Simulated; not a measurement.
# How Ir (Iridium, Fm-3m) expands on warming

Aim: the lattice, expansion, heat capacity and bulk modulus of Iridium as it warms.

Main program and level: unnamed code; DFT PBEsol, scalar-relativistic, plane waves, PAW; PAW set soft_1.

The database entry behind the starting cell differs from later determinations by our own check (0.1 to 0.3 % short, probably kX units), so it need not match the best structure at ambient conditions.

**1. Starting point**

The structure is cubic, space group Fm-3m (No. 225). Conventional cell: a = 3.831 Å, b = 3.831 Å, c = 3.831 Å, α = 90.00°, β = 90.00°, γ = 90.00°. Nearest to Ir lie 12 Ir at 2.71 Å.

**2. Probe on a coarse mesh**

Before spending time, one coarse run tells the gap and the pressure of the starting cell.

Input file input.yaml:

```yaml
crystal:
  lattice:
    - [0.0, 1.9156, 1.9156]
    - [1.9156, 0.0, 1.9156]
    - [1.9156, 1.9156, 0.0]
  atoms:
    - { symbol: Ir, position: [0.0, 0.0, 0.0] }
kpoints:
  mp_grid: { grid: [8, 8, 8] }
hamiltonian:
  xc: pbesol
  pseudopotentials: { kind: paw, paw: { folder: soft_1 }, xc_functional: pbe }
scf:
  occupations: { method: gaussian, width: 0.1 }
  lower_state_search: "off"
output:
  forces: true
  stress: true
  eigenvalues: true
```

On the command line:

```console
dft run input.yaml --threads 8 --pin off --max-ram 16384MiB --backend cpu --events-out ev --progress --plain --runs-dir out
```

Numbers of over 12 decimals in the logs are rounded to 6 here.

What it wrote:

```text
Engine: dft, aarch64-unknown-linux-gnu
Pseudopotentials: kind: paw
Pseudopotential: Ir, paw, valence charge 17, recommended cutoff 420 eV (normal), soft_1/Ir.paw
Functional definition: PBEsol
  exchange = pbesol_x
  correlation = pbesol_c
Crystal: 1 atoms, lattice volume = 14.059 Å³
Basis set: ecut = 420 eV, 283 PW (Γ), exchange–correlation on 40×40×40 points (8 copies of the dense FFT grid, shifted against one another)
Bands: 13, of which v1, the nominal top of the filled ones, is band 9 counted from 1 (8 counted from 0)
Symmetry: 48 space group operations
Space group: Fm-3m (ITA 225), of the structure as read, at distance tolerance 2.4e-5 Å
k-points: 29 of 512
Non-local potential: Ir, projectors of the file, l = 0: 3, l = 1: 2, l = 2: 2, l = 3: 1
PAW form: soft (Blöchl's): semilocal exchange-correlation on the pseudo side does not see the compensation charge
PAW frozen core: Ir, regenerated for the run's functional, and the local potential with it (the file was generated under x = pbe(κ = 0.804, μ = 0.219515), c = pbe(β = 0.066725))
PAW one-centre angular grid: Ir, 590 points (default); XC on 64 Gauss nodes
Initial density: superposition of atomic densities (chi_scale 0.1, normalization cell)
Initial wavefunctions: pseudopotential atomic-orbital guess
Functional: x = pbesol(κ = 0.804, μ = 0.123457), c = pbesol(β = 0.046)
SCF iter   1: F=—  HF=-11800.476717 eV  |F-HF|=—  |Δ(HF+E_count)|=         —  Δρ=5.56e-2  dr2=2.95e-1  ethr=3.10e-3  ⟨swp⟩=5.0  Hψ=1931  notcnv=0
preconditioner: auto → none  [metal: Δε(μ)=0.059 eV  Ē_g=14.268 eV  σ=0.100 eV  W_gap=0.30  n_scr=0 (ndim 8)  ℏωp=29.7 eV  f_vac=0.000  D(μ)=1.83/eV (n_scr^D=26)]
SCF iter   2: F=—  HF=-11800.373930 eV  |F-HF|=—  |Δ(HF+E_count)|=   1.03e-1  Δρ=1.84e-2  dr2=9.74e-3  ethr=1.73e-3  ⟨swp⟩=2.5  Hψ=805  notcnv=0  defer=12
SCF iter   3: F=—  HF=-11800.370706 eV  |F-HF|=—  |Δ(HF+E_count)|=   3.22e-3  Δρ=8.36e-3  dr2=2.06e-3  ethr=5.73e-5  ⟨swp⟩=1.3  Hψ=431  notcnv=0  defer=12
SCF iter   4: F=—  HF=-11800.369949 eV  |F-HF|=—  |Δ(HF+E_count)|=   7.57e-4  Δρ=2.19e-4  dr2=2.55e-6  ethr=1.21e-5  ⟨swp⟩=1.0  Hψ=365  notcnv=0  defer=12
SCF iter   5: F=—  HF=-11800.369945 eV  |F-HF|=—  |Δ(HF+E_count)|=   4.34e-6  Δρ=4.13e-5  dr2=1.59e-7  ethr=5.88e-10  ⟨swp⟩=7.6  Hψ=1989  notcnv=0
SCF iter   6: F=-11800.369944 eV  HF=-11800.369944 eV  |F-HF|=6.55e-11  |Δ(HF+E_count)|=   5.56e-8  Δρ=1.96e-6  dr2=1.14e-10  ethr=5.88e-10  ⟨swp⟩=4.6  Hψ=1415  notcnv=0
SCF 1 converged in 6 iterations: F = -11800.369944 eV  dr2 = 1.14e-10
  greatest PAW one-centre occupation: 1.000 electrons in one spin orbital (limit 2), on the Ir atom at site 0 (counted from 0), in its partial waves of l = 0
SCF converged after 6 iterations
Free energy (F): -11800.369944 eV
Harris-Foulkes:  -11800.369944 eV  (|F-HF|=6.55e-11)
Internal energy: -11800.360867 eV  (E = F + TS)
E sigma→0 (E₀):  -11800.365406 eV
Entropy (-TS):   -0.009077 eV (-9.077 meV/atom)
Fermi energy:    25.888953 eV
--- Per-component energies (eV) ---
  E_band       = -82.837341
  E_kinetic    = 540.562476
  E_local      = -1092.937519  (includes V_loc(G=0)·N_el)
  E_nonlocal   = 193.108039
  E_hartree    = 408.052032
  E_xc         = -229.352399
  E_vxc        = -256.799632  (∫ρ·V_xc dr)
  E_paw        = -9129.991832  (= ΣΔE_a)
  E_vpaw       = -282.875191  (= ΣTr[D̂ρ^β])
  E_aug_tail   = 0.000362  (compensation charges beyond the density's cutoff)
  E_ewald      = -2490.067375
  E_core_change = 0.265348  (= ΣΔE_core)
  E_smearing   = -0.009077  (= −TS)
  E_closure    = -0.000000  (closes the sum)
  Σ components = -11800.369944   (vs F -11800.369944, Δ=0.00e0)
--- Forces (eV/Å), atoms counted from 1 ---
  atom   1  Ir     0.00000000     0.00000000    -0.00000000
  max |Σ_I F_I| component: 1.28e-32 eV/Å
--- Stress (GPa, compression-positive) ---
        1.146167       0.000000       0.000000
        0.000000       1.146167      -0.000000
       -0.000000       0.000000       1.146167
  P = ⅓ Tr σ = 1.1462 GPa (11.462 kbar)
--- Band table (eV; the first three rows and the last of 29) ---
  k-point 0: bands = [... 5 lower, 21.8900, 21.8900, 21.8900, 24.6497, 24.6497, 39.3739, 44.9262, 44.9262]
  k-point 1: bands = [... 5 lower, 21.5614, 22.1569, 22.1569, 24.5005, 24.5005, 40.4956, 42.5896, 46.0714]
  k-point 2: bands = [... 5 lower, 21.3644, 22.3435, 22.3435, 24.8185, 24.8185, 39.2660, 42.0992, 49.0042]
  k-point 28: bands = [... 5 lower, 20.8835, 20.8835, 24.0086, 27.3509, 33.9878, 34.8723, 34.8723, 39.1921]
```

The job ended after 0.98 s (8 threads of Arm Neoverse N1, shared host; peak memory 0.26 GiB; 1.7 s of CPU time).

The column dr2 measures how far the density is from self-consistency, as an energy; F and HF (Harris–Foulkes) agree once it is small.

Numbers from this step:

```yaml
pressure: 1.146 GPa
volume_per_atom: 14.06 Å³/atom
gap_on_the_k_mesh: 0 eV
```

The start is under 1.1 GPa at this level and looks like a metal on this mesh.

**3. Relaxation**

Phonons are second derivatives about a minimum, so cell and atoms are relaxed first, inside the symmetry of the start.

Edit input.yaml of step 2 so:

```diff
@@ -8,3 +8,3 @@
 kpoints:
-  mp_grid: { grid: [8, 8, 8] }
+  mp_grid: { grid: [18, 18, 18] }
 hamiltonian:
@@ -19 +19,6 @@
   eigenvalues: true
+relax:
+  adjacent_minimum: "off"
+  f_tol: 0.005
+  max_steps: 80
+  cell: { stress_tol: 0.05 }
```

What it wrote:

```text
[...]
Crystal: 1 atoms, lattice volume = 14.059 Å³
Basis set: ecut = 420 eV, 283 PW (Γ), exchange–correlation on 40×40×40 points (8 copies of the dense FFT grid, shifted against one another)
Bands: 13, of which v1, the nominal top of the filled ones, is band 9 counted from 1 (8 counted from 0)
Symmetry: 48 space group operations
[...]
k-points: 195 of 5832
[...]
SCF iter   1: F=—  HF=-11800.553817 eV  |F-HF|=—  |Δ(HF+E_count)|=         —  Δρ=5.26e-2  dr2=2.90e-1  ethr=3.10e-3  ⟨swp⟩=5.0  Hψ=13052  notcnv=0
[...]
SCF iter   6: F=-11800.448027 eV  HF=-11800.448027 eV  |F-HF|=1.64e-11  |Δ(HF+E_count)|=   3.04e-8  Δρ=1.72e-6  dr2=1.45e-10  ethr=5.32e-10  ⟨swp⟩=2.8  Hψ=9157  notcnv=0
SCF 1 converged in 6 iterations: F = -11800.448027 eV  dr2 = 1.45e-10
[...]
relax step   1: F+E_penalty+E_count = -11800.44802664 eV  Δ(F+E_penalty+E_count) = +0.000e0 eV  max|allowed force component| = 0.000e0 eV/Å  Δτ_max = 0.0000 Å  P = -0.342 GPa  Ω = 14.059 Å³  (6 SCF iters, dr2 threshold 1.00e-7 eV, accepted)
Crystal: 1 atoms, lattice volume = 14.024 Å³
[...]
iter 1 solved again at ethr=3.42e-9 eV; its pass at ethr=3.10e-3 eV (dr2=5.81e-7 eV) is discarded
[...]
SCF iter   2: F=-11800.448014 eV  HF=-11800.448014 eV  |F-HF|=5.96e-8  |Δ(HF+E_count)|=   1.51e-7  Δρ=4.21e-5  dr2=6.55e-8  ethr=5.88e-10  ⟨swp⟩=3.1  Hψ=9517  notcnv=0
SCF 2 converged in 2 iterations: F = -11800.448014 eV  dr2 = 6.55e-8
relax step   2: F+E_penalty+E_count = -11800.44801380 eV  Δ(F+E_penalty+E_count) = +1.285e-5 eV  max|allowed force component| = 0.000e0 eV/Å  Δτ_max = 0.0000 Å  P = +0.617 GPa  Ω = 14.024 Å³  energy of the carried Pulay correction = +1.658e-5 eV  (2 SCF iters, dr2 threshold 1.00e-7 eV, rejected (line search))
Crystal: 1 atoms, lattice volume = 14.046 Å³
[...]
SCF iter   4: F=-11800.448046 eV  HF=-11800.448046 eV  |F-HF|=3.64e-12  |Δ(HF+E_count)|=  2.93e-10  Δρ=2.02e-7  dr2=1.22e-12  ethr=1.00e-12  ⟨swp⟩=4.0  Hψ=10883  notcnv=0
SCF 3 converged in 4 iterations: F = -11800.448046 eV  dr2 = 1.22e-12
relax step   3: F+E_penalty+E_count = -11800.44804589 eV  Δ(F+E_penalty+E_count) = -1.924e-5 eV  max|allowed force component| = 0.000e0 eV/Å  Δτ_max = 0.0000 Å  P = -0.001 GPa  Ω = 14.046 Å³  energy of the carried Pulay correction = +5.919e-6 eV  (4 SCF iters, accepted)
[...]
SCF iter   1: F=—  HF=-11800.448039 eV  |F-HF|=—  |Δ(HF+E_count)|=         —  Δρ=2.40e-6  dr2=1.52e-10  ethr=1.00e-7  ⟨swp⟩=3.0  Hψ=19861  notcnv=0
eigensolver tolerance schedule: the retry pair's looser diagonalisation over-reported the residual by 112369.91 of it (diagonalisation noise at an unbounded share of the residual, at the tolerance the schedule requests for it); recorded, not acted on — ethr = c·dr2/N_el stays at c = 1.0e-1
SCF iter   2: F=—  HF=-11800.448039 eV  |F-HF|=—  |Δ(HF+E_count)|=   7.02e-7  Δρ=1.20e-6  dr2=3.60e-11  ethr=1.00e-12  ⟨swp⟩=2.9  Hψ=4962  notcnv=0
SCF iter   3: F=-11800.448039 eV  HF=-11800.448039 eV  |F-HF|=1.82e-12  |Δ(HF+E_count)|=  9.09e-12  Δρ=4.15e-7  dr2=4.74e-12  ethr=1.00e-12  ⟨swp⟩=5.8  Hψ=11399  notcnv=0
SCF 4 converged in 3 iterations: F = -11800.448039 eV  dr2 = 4.74e-12
relax step   4: F+E_penalty+E_count = -11800.44803943 eV  Δ(F+E_penalty+E_count) = +6.459e-6 eV  max|allowed force component| = 0.000e0 eV/Å  Δτ_max = 0.0000 Å  P = -0.001 GPa  Ω = 14.046 Å³  stress off target by 9.47e-4 GPa  SCF on the basis re-selected at this cell (its energy is not comparable with the rows above)  (3 SCF iters)
basis re-selected at this cell: Δ(F+E_penalty+E_count) = +6.459e-6 eV, ΔP = +0.000 GPa vs the last step (what re-selecting the basis moved, of the pressure what is left beyond the Pulay correction that the steps carried, after the strain that the cell walked since its last selection, with what the two solves' SCF thresholds leave and, on support functions, any second-order correction that the steps lacked; it is no measure of the basis error at this ecutwfc). This SCF's stress stands 9.47e-4 GPa from its target on what of the cell is left free (relax.cell.stress_tol is 5.00e-2 GPa) and its largest allowed force component is 0.00e0 eV/Å (relax.f_tol is 5.00e-3 eV/Å): [rest of the remark cut]
SCF converged after 3 iterations
Free energy (F): -11800.448039 eV
[...]
Internal energy: -11800.443062 eV  (E = F + TS)
E sigma→0 (E₀):  -11800.445551 eV
Entropy (-TS):   -0.004977 eV (-4.977 meV/atom)
Fermi energy:    25.901740 eV
[...]
--- Stress (GPa, compression-positive) ---
       -0.000947      -0.000000      -0.000000
        0.000000      -0.000947      -0.000000
       -0.000000       0.000000      -0.000947
  P = ⅓ Tr σ = -0.0009 GPa (-0.009 kbar)
--- Band table (eV; the first three rows and the last of 195) ---
  k-point 0: bands = [... 5 lower, 21.9156, 21.9156, 21.9156, 24.6648, 24.6648, 39.4151, 44.9496, 44.9496]
  k-point 1: bands = [... 5 lower, 21.8395, 21.9762, 21.9762, 24.6242, 24.6242, 39.6581, 44.2959, 45.1824]
  k-point 2: bands = [... 5 lower, 21.6445, 22.1352, 22.1352, 24.5351, 24.5351, 40.3264, 42.9656, 45.8619]
  k-point 194: bands = [... 5 lower, 20.4008, 21.4707, 24.1329, 27.3832, 34.0485, 34.2275, 35.5082, 39.2058]
--- Relaxed structure (3 steps of the walk, 2 accepted, 1 SCFs on fresh bases) ---
  F+E_penalty+E_count = -11800.44803943 eV   max|allowed force component| = 0.000e0 eV/Å   (the final SCF, on the basis selected at the relaxed cell)
  cell:  # Å, volume = 14.0463 Å³
    - [0, 1.915036, 1.915036]
    - [1.915036, 0, 1.915036]
    - [1.915036, 1.915036, 0]
  atoms:
    - { symbol: Ir, position: [0.0, 0.0, 0.0] }
```

The job ended after 2.4 s (8 threads; peak memory 0.32 GiB).

Little changed from the start: no atom moved by 0.005 Å and no cell edge by 0.1 %.

This step gave:

- pressure: -9.47e-4 GPa
- volume per atom: 14.05 Å³/atom

**4. Relaxing to small residual forces and stress**

The thresholds are tightened for a last relaxation ahead of the phonons, and where mesh or smearing change with them the cell follows.

input.yaml, the sections that differ from step 3:

```yaml
crystal:
  lattice:
    - [0.0, 1.9150361217, 1.9150361217]
    - [1.9150361217, 0.0, 1.9150361217]
    - [1.9150361217, 1.9150361217, 0.0]
  atoms:
    - { symbol: Ir, position: [0.0, 0.0, 0.0] }
kpoints:
  mp_grid: { grid: [20, 20, 20] }
scf:
  occupations: { method: methfessel_paxton, width: 0.2 }
  lower_state_search: "off"
relax:
  adjacent_minimum: "off"
  f_tol: 0.001
  max_steps: 60
  cell: { stress_tol: 0.01 }
# hamiltonian, output: as in step 3
```

What it wrote:

```text
[...]
Crystal: 1 atoms, lattice volume = 14.046 Å³
Basis set: ecut = 420 eV, 283 PW (Γ), exchange–correlation on 40×40×40 points (8 copies of the dense FFT grid, shifted against one another)
Bands: 13, of which v1, the nominal top of the filled ones, is band 9 counted from 1 (8 counted from 0)
Symmetry: 48 space group operations
[...]
k-points: 256 of 8000
[...]
k-point 2: bands = [... 5 lower, 21.6970, 22.1062, 22.1062, 24.5612, 24.5612, 40.1806, 43.2632, 45.7077]
  k-point 255: bands = [... 5 lower, 20.9185, 20.9185, 24.0322, 27.3934, 34.0370, 34.9238, 34.9238, 39.2325]
--- Relaxed structure (3 steps of the walk, 2 accepted, 1 SCFs on fresh bases) ---
[...]
cell:  # Å, volume = 14.0402 Å³
    - [0, 1.914762, 1.914762]
    - [1.914762, 0, 1.914762]
    - [1.914762, 1.914762, 0]
  atoms:
    - { symbol: Ir, position: [0.0, 0.0, 0.0] }
[key lines of the parts left out:]
SCF converged after 4 iterations
Free energy (F): -11800.448284 eV
Fermi energy:    25.824444 eV
P = ⅓ Tr σ = -0.0003 GPa (-0.003 kbar)
```

Wall time 3 s (8 threads); peak memory 0.34 GiB; 18 s of CPU time.

Little changed from the start: no atom moved by 0.005 Å and no cell edge by 0.1 %.

Numbers from this step:

```yaml
pressure: -3.21e-4 GPa
volume_per_atom: 14.04 Å³/atom
```

The residual pressure is -3.2e-4 GPa, small enough for phonons.

[end of part 1 of 2]

[Logs are printed without paths, hosts, clocks, repeated set-up lines and the standing remarks that a program may print on its own settings, such as how far it seeks lower states.]

[Hosts, paths, dates, database ids (printed as entryN), source tags and the programs' standing remarks are cut or masked in the printed files.]

[A step with changed settings may run another functional than the one named; its input shows which.]

[Pressures of single members of a volume series are the stress at the run's cutoff; with an incomplete basis they can lie off −dE/dV of the same runs, and they are not shown converged.]
